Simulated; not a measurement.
# Lattice dynamics of AlGaN2 (P-4m2), part 2 of 2

Task: relax AlGaN2 (P-4m2), then find its harmonic phonons.

DFT LDA, scalar-relativistic, plane waves, norm-conserving pseudopotentials.

So far. Step 3 (Tight relaxation): The largest force component left is 0.38 meV/Å and the pressure is -0.002 GPa, within the tolerances set. The cell now holds 10.60 Å³/atom. The relaxed cell has a = 3.111, c = 4.379 Å (conventional setting).

## Step 4: Zone-centre response

The zone centre is the only wavevector solved here; it holds the modes that light can see, as far as symmetry allows. The response to a homogeneous field gives the Born charges and the dielectric tensor, and its change with displacement the Raman tensors.

Contents of input.yaml:

```yaml
crystal:
  lattice:
    - [3.1113164584, 0.0, 0.0]
    - [0.0, 3.1113164584, 0.0]
    - [0.0, 0.0, 4.3790390907]
  atoms:
    - { symbol: Al, position: [0.5, 0.5, 0.5] }
    - { symbol: Ga, position: [0.0, 0.0, 0.0] }
    - { symbol: "N", position: [0.5, 0.0, 0.7396584395] }
    - { symbol: "N", position: [0.0, 0.5, 0.2603415605] }
kpoints:
  mp_grid: { grid: [8, 8, 4] }
hamiltonian:
  xc: lda
  pseudopotentials: { kind: nc }
scf:
  occupations: { method: fixed }
output:
  eigenvalues: true
phonons:
  method: dfpt
  dielectric: true
  rigid_motions: translations
  raman: true
```

Started as:

```bash
> dft run input.yaml --threads 4 --pin off --max-ram 7168MiB --backend cpu --events-out ev --progress --plain --runs-dir out
```

Output:

```text
[...]
Crystal: 4 atoms, lattice volume = 42.390 Å³
Basis set: ecut = 1142.878222 eV, 3713 PW (Γ), exchange–correlation on 72×72×100 points (8 copies of the dense FFT grid, shifted against one another)
Bands: 17, of which v1, the nominal top of the filled ones, is band 13 counted from 1 (12 counted from 0)
Symmetry: 8 space group operations
k-points: 132 of 256 (irreducible under 1 space group operation, time reversal used)
[...]
SCF iter   1: F=—  HF=-2712.692110 eV  |F-HF|=—  |Δ(HF+E_count)|=         —  Δρ=1.17e-1  dr2=6.47e0  ethr=3.10e-3  ⟨swp⟩=5.5  Hψ=10793  notcnv=0  defer=258
[...]
SCF iter   9: F=-2710.701742 eV  HF=-2710.701742 eV  |F-HF|=4.55e-12  |Δ(HF+E_count)|=  2.09e-11  Δρ=2.09e-7  dr2=7.45e-12  ethr=1.00e-12  ⟨swp⟩=8.4  Hψ=14871  notcnv=0
SCF 1 converged in 9 iterations: F = -2710.701742 eV  dr2 = 7.45e-12
DFPT response loops at Γ: preconditioner auto → none (the input reference at scf.mixing.eps_inf says where Resta's filter doesn't serve); β = 0.50; Broyden in place of MSR1
── the response to a field inside a basis, on 10×10×8 k-points: an SCF that follows is theirs, and a resumed run solves both again ──
Bands: 14, of which v1, the nominal top of the filled ones, is band 13 counted from 1 (12 counted from 0)
k-points: 60
[...]
Eigensolver: Dense (60 Hₖ)
SCF iter   1: F=—  HF=-2710.696603 eV  |F-HF|=—  |Δ(HF+E_count)|=         —  Δρ=1.39e-4  dr2=7.22e-7  ethr=1.00e-1
[...]
SCF iter   5: F=-2710.696604 eV  HF=-2710.696604 eV  |F-HF|=5.00e-12  |Δ(HF+E_count)|=  1.91e-11  Δρ=3.81e-7  dr2=1.48e-11  ethr=1.69e-12
SCF 1 converged in 5 iterations: F = -2710.696604 eV  dr2 = 1.48e-11
[...]
WARN: field response: ε∞ stands inside a basis, on 10×10×8 points; the force constants stand on the 8×8×4 k-mesh, whose period is 11.05 times the interband length at k = (0.0000, 0.0000, 0.0000), direct gap 3.111 eV, under 14: take them and everything formed from them as unconverged, and compare with a denser kpoints.mp_grid
SCF converged after 9 iterations
Free energy (F): -2710.701742 eV
[...]
Internal energy: -2710.701742 eV  (E = F + TS)
E sigma→0 (E₀):  -2710.701742 eV
Fermi energy:    8.958277 eV
[...]
--- Band table (eV; the first three rows and the last of 132) ---
  k-point 0: bands = [... 9 lower, 6.5454, 8.7319, 8.9583, 8.9583, 12.0688, 12.4922, 16.5893, 20.3077]
  k-point 1: bands = [... 9 lower, 6.8218, 7.6616, 8.5614, 8.5614, 12.9649, 13.5128, 16.9103, 19.2259]
  k-point 2: bands = [... 9 lower, 7.3421, 7.3421, 7.9261, 7.9261, 14.3114, 14.4366, 17.0230, 18.2498]
  k-point 131: bands = [... 9 lower, 4.8288, 5.5960, 5.6036, 5.6036, 15.1556, 15.1556, 18.0036, 19.8900]
--- Phonons (Γ-DFPT): 7 representative perturbations + reference, on 132 of 256 k-points (Σ response iterations 21) ---
  k mesh reduced under 1 symmetry operation, with k and −k counted as one. Each operation leaves every solved perturbation unchanged. A smaller set is not considered because the run solves the response to a homogeneous field
  ASR residual: 2.148e-4 → 0.000e0 eV/Å²; symmetrization residual: 1.361e-5 eV/Å²
  ASR residual per site (eV/Å²): 1.46e-5 2.15e-4 2.98e-5 2.98e-5
  Γ frequencies (cm⁻¹): 0.00 0.00 0.00 260.03 260.03 444.81 586.23 586.23 631.63 684.25 684.25 707.33
  ε∞ (high-frequency dielectric tensor):
        5.056617     0.000000    -0.000000
        0.000000     5.056617     0.000000
       -0.000000     0.000000     5.037229
  ε⁰ (static dielectric tensor: ions relaxed, cell fixed):
        9.040501     0.000000    -0.000000
        0.000000     9.040501    -0.000000
       -0.000000    -0.000000     9.099492
  ε⁰ − ε∞ (ionic part):
        3.983885     0.000000    -0.000000
        0.000000     3.983885    -0.000000
       -0.000000    -0.000000     4.062263
  softest optical mode at Γ: 260.03 cm⁻¹; the repairs (sum rule, projections) moved no ω² at Γ by more than (2.00 cm⁻¹)²
  Born effective charges Z* (e; rows j = field, columns β = displacement):
    site 0:
         2.49930    0.00000   -0.00000
         0.00000    2.49930    0.00000
        -0.00000    0.00000    2.70743
    site 1:
         2.62027    0.00000    0.00000
         0.00000    2.62027    0.00000
         0.00000    0.00000    2.45504
    site 2:
        -2.70707    0.00000   -0.00000
         0.00000   -2.41250    0.00000
         0.00000    0.00000   -2.58124
    site 3:
        -2.41250    0.00000    0.00000
         0.00000   -2.70707    0.00000
        -0.00000    0.00000   -2.58124
  Z* charge neutrality: 2.862e-4 e pre-enforcement
  solved inside a basis spanned on kpoints, on 10×10×8 k-points transformed towards the longest dipole: ε∞ is read to err by 1.4e-2, Z* by 1.4e-2 e (field_mesh: kpoints solves on kpoints); Z* is corrected for what the basis lacks
  Raman tensors (in the event stream and the table raman_tensors.tsv): an entry may err by 5.1e-3 Å², one of the second-order susceptibility by 8.4e-3 pm/V (basis, points and sum rule); their sum over the sites missed zero by 5.602e-5 Å² ahead of its enforcement
  optical modes at Γ without the LO–TO term, one row a degenerate level:
      ω (cm⁻¹)  modes    IR ((D/Å)²/amu)  static Raman (Å⁴/amu)  depolarisation
        260.03      2             0.4158                 0.7577           0.750
        444.81      1             1.9679                 1.7663           0.750
        586.23      2            36.2623                27.1886           0.750
        631.63      1            28.2425                 6.6711           0.750
        684.25      2            21.8610                 1.8128           0.750
        707.33      1             0.0000                20.6402           0.011
  optical modes at Γ + LO–TO along q̂ = [1.0000, 0.0000, 0.0000]:
      ω (cm⁻¹)  modes    IR ((D/Å)²/amu)  static Raman (Å⁴/amu)  depolarisation
        260.03      1             0.2079                 0.3789           0.750
        262.09      1             0.0558                 0.4957           0.750
        444.81      1             1.9679                 1.7663           0.750
        586.23      1            18.1311                13.5943           0.750
        631.63      1            28.2425                 6.6711           0.750
        638.78      1             1.3655                 6.4119           0.750
        684.25      1            10.9305                 0.9064           0.750
        707.33      1             0.0000                20.6402           0.011
        833.05      1            27.8482                20.1066           0.750
  optical modes at Γ + LO–TO along q̂ = [0.0000, 1.0000, 0.0000]:
      ω (cm⁻¹)  modes    IR ((D/Å)²/amu)  static Raman (Å⁴/amu)  depolarisation
        260.03      1             0.2079                 0.3789           0.750
        262.09      1             0.0558                 0.4957           0.750
        444.81      1             1.9679                 1.7663           0.750
        586.23      1            18.1311                13.5943           0.750
        631.63      1            28.2425                 6.6711           0.750
        638.78      1             1.3655                 6.4119           0.750
        684.25      1            10.9305                 0.9064           0.750
        707.33      1             0.0000                20.6402           0.011
        833.05      1            27.8482                20.1066           0.750
  optical modes at Γ + LO–TO along q̂ = [0.0000, 0.0000, 1.0000]:
      ω (cm⁻¹)  modes    IR ((D/Å)²/amu)  static Raman (Å⁴/amu)  depolarisation
        260.03      2             0.4158                 0.7577           0.750
        453.70      1             0.3172                 1.1353           0.750
        586.23      2            36.2623                27.1886           0.750
        684.25      2            21.8610                 1.8128           0.750
        707.33      1             0.0000                20.6402           0.011
        832.30      1            29.8933                17.9500           0.750
```

Wall time 5.9 min (4 threads of Arm Neoverse N1, shared host); peak memory 1.7 GiB.

In the SCF lines HF is the Harris–Foulkes energy and dr2 the Hartree energy of the density residual, in eV; the loop may stop once dr2 is under the threshold and the program's other checks hold. Hψ counts applications of the Hamiltonian.

Numbers from this step:

| Property | Result |
| --- | --- |
| sum-rule residual before enforcement | 2.15e-4 eV/Å² |
| miss of the charge sum rule | 2.86e-4 e |
| estimated error of the dielectric tensor | 0.01388 |
| estimated error of the Born charges | 0.01432 e |
| point group | -42m |
| highest optical mode at the zone centre (no LO-TO term) | 707.3 cm⁻¹ |
| lowest optical zone-centre mode | 260.0 cm⁻¹ |
| mean high-frequency dielectric constant | 5.050 |
| largest Born charge (third of the trace) | 2.569 e |
| mean static dielectric constant | 9.060 |
| top of the zone-centre spectrum with the field | 833.0 cm⁻¹ |

Without the LO-TO term. Patterns of degenerate modes are one choice out of their space. The modes at Γ (shares of kinetic energy by element, %):

```tsv
mode	frequency (cm⁻¹)	symmetry	Al %	Ga %	N %
1	0.0	acoustic	22	56	22
2	0.0	acoustic	22	56	22
3	0.0	acoustic	22	56	22
4	260.0	E	47	35	18
5	260.0	E	47	35	18
6	444.8	B2	38	43	19
7	586.2	E	4	9	87
8	586.2	E	4	9	87
9	631.6	B2	40	1	59
10	684.2	E	27	0	73
11	684.2	E	27	0	73
12	707.3	A1	0	0	100
```

Displacements in mode 5 (260.0 cm⁻¹), the largest set to 1:
```
Al1  0.00  1.00  0.00
Ga2  0.00 -0.54  0.00
N3   0.00  0.86  0.00
N4   0.00 -0.10  0.00
```

Displacements in mode 9 (631.6 cm⁻¹), the largest set to 1:
```
Al1  0.00  0.00  0.84
Ga2  0.00  0.00  0.08
N3   0.00  0.00 -1.00
N4   0.00  0.00 -1.00
```

Optical modes at the zone centre, without and with the macroscopic field of the longitudinal modes; each column is sorted by frequency, so a row need not hold one and the same mode. Modes with and without the field, by row:

```tsv
rank among optical modes	no field (cm⁻¹)	q along (1, 0, 0) (cm⁻¹)	q along (0, 0, 1) (cm⁻¹)
1	260	260	260
2	260	262.1	260
3	444.8	444.8	453.7
4	586.2	586.2	586.2
5	586.2	631.6	586.2
6	631.6	638.8	684.2
7	684.2	684.2	684.2
8	684.2	707.3	707.3
9	707.3	833	832.3
```

Born charge (rows field, columns displacement) (e), principal values of the symmetric part by kind of site:

```tsv
atom	atoms with these values	low	middle	high	mean
Al1	1	2.50	2.50	2.71	2.57
Ga2	1	2.46	2.62	2.62	2.57
N3	2	-2.71	-2.58	-2.41	-2.57
```

In full for Al1:

```
2.50 0.00 0.00
0.00 2.50 0.00
0.00 0.00 2.71
```

High-frequency dielectric tensor:

```
5.06 0.00 0.00
0.00 5.06 0.00
0.00 0.00 5.04
```

Static dielectric tensor (ions relaxed, fixed cell):

```
9.04 0.00 0.00
0.00 9.04 0.00
0.00 0.00 9.10
```

Transverse modes. Infrared lines, with heights relative to the strongest:

```tsv
position (cm⁻¹)	label	relative intensity
260	E	1.1
445	B2	5.4
586	E	100
632	B2	78
684	E	60
707	A1	0.0
```

Activity x (w_L - w)^4 (n + 1)/w, 532 nm, 300 K; modes without the macroscopic field alone. Raman lines, with heights relative to the strongest:

```tsv
position (cm⁻¹)	label	relative intensity
260	E	8.9
445	B2	9.4
586	E	100
632	B2	22
684	E	5.5
707	A1	60
```

Static second-order susceptibility (pm/V), twice the coefficient d of second-harmonic generation. Second order susceptibility, by row:

```tsv
field along	xx	yy	zz	yz	xz	xy
x	0	0	0	0	-4.96	0
y	0	0	0	4.96	0	0
z	-4.96	4.96	0	0	0	0
```

Before it was imposed, the acoustic sum rule was missed by 2.1e-4 eV/Å² and the charge sum rule by 2.9e-4 e. Small misses are needed for a sound result but don't prove that mesh and cutoff are converged. The lowest optical mode is real, 260 cm⁻¹.

The log warns of the k mesh: “the force constants stand on the 8×8×4 k-mesh, whose period is 11.05 times the interband length at k = (0.0000, 0.0000, 0.0000), direct gap 3.111 eV, under 14: take them and everything formed from them as unconverged”.

## Step 5: Isotope substitution, element Ga, natural mass 69.723 amu

An isotope changes the mass and not the force constants, so no new electronic calculation is needed; the shifts show which modes move this element.

The same force constants with the mass of Ga changed from 69.723 to 70.925 u (phonopy, no LO-TO term). Both lists are sorted by frequency; levels can cross, so a row need not hold one and the same mode. Modes under 3 cm⁻¹ are left out. Isotope shifts, by row:

```tsv
q	rank	natural mass (cm⁻¹)	changed mass (cm⁻¹)
0 0 0	4	260	259.3
0 0 0	5	260	259.3
0 0 0	6	444.8	443.2
0 0 0	7	586.2	585.8
0 0 0	8	586.2	585.8
0 0 0	9	631.6	631.6
0 0 0	10	684.2	684.2
0 0 0	11	684.2	684.2
0 0 0	12	707.3	707.3
```

A mode of this element alone would shift by -0.85 %. The highest zone-centre frequency without the field goes from 707.3 to 707.3 cm⁻¹ (+0.0 %). The product of the frequency ratios over all optical modes at Γ is 0.989; the product rule, (m/m′)^(3k/2) (M′/M)^(3/2) with k = 1 such atoms and M the mass of the cell, gives 0.989.

## Step 6: Another isotope, element N, natural mass 14.007 amu

The same for N, from 14.01 to 15.00 u.

A mode of this element alone would shift by -3.37 %. The highest zone-centre frequency without the field goes from 707.3 to 683.5 cm⁻¹ (-3.4 %). The product of the frequency ratios over all optical modes at Γ is 0.834; the product rule, (m/m′)^(3k/2) (M′/M)^(3/2) with k = 2 such atoms and M the mass of the cell, gives 0.834.

## Step 7: What came out

* space group after relaxation (within 0.01 Å): P-4m2
* volume per atom: 10.6 Å³
* gap on the k-mesh: 3.11 eV
* highest optical mode at the zone centre (no LO-TO term): 707 cm⁻¹
* top of the zone-centre spectrum with the field: 833 cm⁻¹
* lowest optical zone-centre mode: 260 cm⁻¹
* mean high-frequency dielectric constant: 5.05
* mean static dielectric constant: 9.06
* largest Born charge (third of the trace): 2.57 e
* imaginary modes at Γ (the only wavevector solved): none

**Reading.** The structure is stable against zone-centre distortions, since no mode there is imaginary; other wavevectors were not solved, so zone-boundary instabilities are untested. Without the field, the optical modes at Γ span 260 to 707 cm⁻¹. No dispersion was computed. The highest mode in this list at Γ, 707.3 cm⁻¹, is mostly motion of N (100 % of the kinetic energy). With the macroscopic field of the longitudinal modes the top of the zone-centre spectrum lies at 833 cm⁻¹, against 707 cm⁻¹ without it. Lattice motion raises the mean dielectric constant from 5.050 to 9.060. The strongest infrared line is at 586 cm⁻¹. Averaged over orientations, the strongest Raman line at 532 nm and 300 K is at 586 cm⁻¹, among the modes without the field; their longitudinal partners can be Raman active too. With the field response the log warns that the k mesh is coarse for the force constants too, so the frequencies may not be converged. These are harmonic frequencies at zero temperature: anharmonic shifts, linewidths and thermal expansion are left out.

[Logs are printed without paths, hosts, clocks, repeated set-up lines and the standing remarks that a program may print on its own settings, such as how far it seeks lower states.]

[Hosts, paths, dates, database ids (printed as entryN), source tags and the programs' standing remarks are cut or masked in the printed files.]
